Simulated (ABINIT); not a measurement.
## CsH (Fm-3m): G0W0 with and without spin-orbit coupling

Wanted: the effect of spin-orbit coupling on the quasiparticle gap of CsH (Fm-3m).

Program: ABINIT 10.8.3. Level of theory: PBEsol and many-body steps on it, plane waves. Results are calculated unless marked as measured.

This is a report of a sequence of runs, with most program output left out.

The database entry behind the starting cell differs from later determinations by our own check (0.1 to 0.3 % short, probably kX units), so it need not match the best structure at ambient conditions.

## Step 1: The structure

Symmetry: Fm-3m, No. 225, cubic system. The conventional cell has a = 6.376 Å, b = 6.376 Å, c = 6.376 Å, α = 90.00°, β = 90.00°, γ = 90.00°. Cs has 6 H at 3.19 Å nearest. H has 6 Cs at 3.19 Å nearest. Farther neighbours are not listed.

Coordinates:

```cif
data_structure
_symmetry_space_group_name_H-M 'P 1'
_symmetry_Int_Tables_number 1
_cell_length_a 4.5085
_cell_length_b 4.5085
_cell_length_c 4.5085
_cell_angle_alpha 60.000
_cell_angle_beta 60.000
_cell_angle_gamma 60.000
_cell_volume 64.80
loop_
_atom_site_label
_atom_site_type_symbol
_atom_site_fract_x
_atom_site_fract_y
_atom_site_fract_z
_atom_site_occupancy
Cs1 Cs 0.00000 0.00000 0.00000 1
H2 H 0.50000 0.50000 0.50000 1
```

The cell and positions come from the Crystallography Open Database and are kept as given unless a step says otherwise. Spin-orbit coupling is left out unless a step names it.

## Step 2: Empty states on the mesh, 4×4×4 mesh, 40 bands

This step: ABINIT 10.8.3; DFT, PBEsol, plane waves, norm-conserving pseudopotentials.

The sums over transitions need many empty states on a uniform mesh; this step solves for them.

run.abi reads:

```
acell 3*1.0 Angstrom
rprim 
  -0.000000000000 3.188000000000 3.188000000000
  3.188000000000 -0.000000000000 3.188000000000
  3.188000000000 3.188000000000 -0.000000000000
ntypat 2
znucl 55 1
natom 2
typat 1 2
xred 
  0.000000000000 0.000000000000 0.000000000000
  0.500000000000 0.500000000000 0.500000000000
pp_dirpath "pseudos"
pseudos "Cs.upf, H.upf"
ecut 32
ngkpt 4 4 4
nshiftk 1
shiftk 0 0 0
kptopt 1
chksymbreak 0
iscf -2
irdden 1
istwfk *1
nband 40
nbdbuf 4
tolwfr 1e-09
nstep 60
prtvol 0
indata_prefix "in"
outdata_prefix "out"
tmpdata_prefix "tmp"
```

The run is started by

```sh
> OMP_NUM_THREADS=1 mpirun -n 4 abinit run.abi > log
```

Elapsed: 7.5 s, on 4 MPI ranks of Arm Neoverse V2, shared host; peak memory 0.27 GiB; 29 s of CPU time.

Numbers from this step:

| Property | Result |
| --- | --- |
| gap | 2.149 eV |
| k of the valence top | 0.5, 0, 0 |
| k of the conduction bottom | 0.5, 0, 0 |
| least direct gap | 2.149 eV |
| k points computed | 8 |
| lowest point of the top converged band, above the valence top | 25.49 eV |

On this mesh the gap is 2.149 eV.

The density comes from a self-consistent run that is not shown.

## Step 3: Screening, 4×4×4 mesh, 36 bands, screening to 98 eV

The RPA dielectric matrix is built and inverted for each q.

This step: RPA screening on PBEsol, plane waves, norm-conserving pseudopotentials.

Changes to run.abi since step 2:

```diff
@@ -20,10 +20,11 @@
 chksymbreak 0
-iscf -2
-irdden 1
 istwfk *1
-nband 40
-nbdbuf 4
-tolwfr 1e-09
-nstep 60
-prtvol 0
+occopt 1
+irdwfk 1
+optdriver 3
+nband 36
+ecuteps 3.6
+inclvkb 0
+awtr 1
+symchi 1
 indata_prefix "in"
```

The job ended after 4.2 s (4 MPI ranks; peak memory 0.51 GiB).

Numbers from this step:

* ε∞ with local fields, on this mesh, along the program's q direction: 2.945
* the same without local fields: 3.389
* plasma frequency: 14.59 eV
* plane waves in the screening matrix: 137

Local fields lower ε∞ by 13 %.

## Step 4: Scalar-relativistic

The self-energy is evaluated for the states that the input lists, and the levels follow from it, in one-shot runs by the linearised quasiparticle equation.

This step: G0W0 on PBEsol, plane waves, norm-conserving pseudopotentials.

Changes to run.abi since step 3:

```diff
@@ -23,8 +23,17 @@
 irdwfk 1
-optdriver 3
+optdriver 4
 nband 36
+gwcalctyp 0
+ecutsigx 32
+symsigma 1
+nkptgw 2
+kptgw 
+  0.5000000000 0.0000000000 0.0000000000
+  0.0000000000 0.0000000000 0.0000000000
+bdgw 
+  3 8
+  2 8
 ecuteps 3.6
-inclvkb 0
-awtr 1
-symchi 1
+irdscr 1
+ppmodel 1
 indata_prefix "in"
```

It took 3.5 s on 4 MPI ranks; peak memory 0.57 GiB; 14 s of CPU time.

This step gave:

```
G0W0 gap on the points computed              : 4.088 eV
starting gap on the mesh                     : 2.149 eV
k of the valence top                         : 0.5, 0, 0
k of the conduction bottom                   : 0.5, 0, 0
Z at the valence top                         : 0.78
Z at the conduction bottom                   : 0.836
least direct G0W0 gap on the computed points : 4.088 eV
```

The gap on the mesh goes from 2.15 eV to 4.09 eV, a correction of +1.94 eV.

## Step 5: Empty states on the mesh, 4×4×4 mesh, 78 bands

This step: DFT, PBEsol with spin-orbit coupling, plane waves, norm-conserving pseudopotentials.

Changes to run.abi since step 4:

```diff
@@ -15,2 +15,3 @@
 ecut 32
+nspinor 2
 ngkpt 4 4 4
@@ -20,20 +21,10 @@
 chksymbreak 0
+iscf -2
+irdden 1
 istwfk *1
-occopt 1
-irdwfk 1
-optdriver 4
-nband 36
-gwcalctyp 0
-ecutsigx 32
-symsigma 1
-nkptgw 2
-kptgw 
-  0.5000000000 0.0000000000 0.0000000000
-  0.0000000000 0.0000000000 0.0000000000
-bdgw 
-  3 8
-  2 8
-ecuteps 3.6
-irdscr 1
-ppmodel 1
+nband 78
+nbdbuf 6
+tolwfr 1e-09
+nstep 60
+prtvol 0
 indata_prefix "in"
```

It took 43 s on 4 MPI ranks; peak memory 0.37 GiB.

This step gave:

| Property | Result |
| --- | --- |
| gap | 2.143 eV |
| k of the valence top | 0.5, 0, 0 |
| k of the conduction bottom | 0.5, 0, 0 |
| least direct gap | 2.143 eV |
| k points computed | 8 |
| lowest point of the top converged band, above the valence top | 25.48 eV |

On this mesh the gap is 2.143 eV.

The density comes from a self-consistent run that is not shown, made with spin-orbit coupling and fully relativistic files.

## Step 6: Screening, 4×4×4 mesh, 72 bands, screening to 98 eV

This step: RPA screening on PBEsol with spin-orbit coupling, plane waves, norm-conserving pseudopotentials.

Changes to run.abi since step 5:

```diff
@@ -21,10 +21,11 @@
 chksymbreak 0
-iscf -2
-irdden 1
 istwfk *1
-nband 78
-nbdbuf 6
-tolwfr 1e-09
-nstep 60
-prtvol 0
+occopt 1
+irdwfk 1
+optdriver 3
+nband 72
+ecuteps 3.6
+inclvkb 0
+awtr 1
+symchi 1
 indata_prefix "in"
```

Run time: 28 s. Hardware: 4 MPI ranks; peak memory 1.1 GiB; 1.9 min of CPU time.

Numbers from this step:

```
ε∞ with local fields, on this mesh, along the program's q direction : 2.955
the same without local fields                                       : 3.400
plasma frequency                                                    : 14.59 eV
plane waves in the screening matrix                                 : 137
```

## Step 7: With spin-orbit coupling

This step: G0W0 on PBEsol with spin-orbit coupling, plane waves, norm-conserving pseudopotentials.

Changes to run.abi since step 6:

```diff
@@ -24,8 +24,17 @@
 irdwfk 1
-optdriver 3
+optdriver 4
 nband 72
+gwcalctyp 0
+ecutsigx 32
+symsigma 0
+nkptgw 2
+kptgw 
+  0.5000000000 0.0000000000 0.0000000000
+  0.0000000000 0.0000000000 0.0000000000
+bdgw 
+  7 14
+  5 14
 ecuteps 3.6
-inclvkb 0
-awtr 1
-symchi 1
+irdscr 1
+ppmodel 1
 indata_prefix "in"
```

Elapsed: 57 s, on 4 MPI ranks; peak memory 1.1 GiB; 3.8 min of CPU time.

Numbers from this step:

| Property | Result |
| --- | --- |
| G0W0 gap on the points computed | 4.073 eV |
| starting gap on the mesh | 2.143 eV |
| k of the valence top | 0.5, 0, 0 |
| k of the conduction bottom | 0.5, 0, 0 |
| Z at the valence top | 0.78 |
| Z at the conduction bottom | 0.836 |
| least direct G0W0 gap on the computed points | 4.073 eV |

Against G0W0 in ABINIT (4×4×4 mesh, 36 bands, screening to 98 eV, Godby-Needs plasmon pole), the gap moves by −0.015 eV.

## Step 8: Side by side

Times are wall times on 4 MPI ranks of Arm Neoverse V2, shared host, good to a factor of about two. A run's time includes the screening step that it read.

```
                     run   mesh  bands  screening cutoff (eV)  DFT gap (eV)  gap on the mesh (eV)  direct (eV)  ε∞ used   time
     scalar-relativistic  4×4×4     36                     98         2.149                 4.088        4.088     2.94  7.7 s
with spin-orbit coupling  4×4×4     72                     98         2.143                 4.073        4.073     2.96   85 s
```

## Step 9: Outcome

- scalar-relativistic: 4.088 eV
- with spin-orbit coupling: 4.073 eV
- known limits: not at the basis limit; screening head approximate; no spin-orbit coupling in some runs

**Reading.** With spin-orbit coupling: −0.015 eV against scalar-relativistic, −0.006 eV of it in the start. Bands and cutoff are finite, so the gap is not at the basis limit. The miss can reach some tenths of an eV and take either sign; the mesh is an error of its own. In the G0W0 runs levels were corrected at 2 k points alone, so a gap called «on the mesh» is the least over those, and an edge elsewhere would be missed. The long-wavelength limit of the screening leaves out the non-local commutator, which shifts ε∞.

[Paths, hosts, dates, memory and timing lines, banners, echoed tables and standing remarks are left out of the program output.]

[Logs are printed without paths, hosts, clocks, repeated set-up lines and the standing remarks that a program may print on its own settings, such as how far it seeks lower states.]

[Runs of the session that timed out or met a known fault of the program may be left out.]

[Hosts, paths, dates, database ids (printed as entryN), source tags and the programs' standing remarks are cut or masked in the printed files.]

[G0W0 gaps are taken among the corrected bands and points alone; a level outside them can change the order at an edge.]

[Where the unnamed code stands beside ABINIT at settings called matched, ABINIT's density can come from a denser mesh and the files from another edition; pairs whose starting gaps differed by over 0.03 eV were left out, so agreement reads better than it is.]
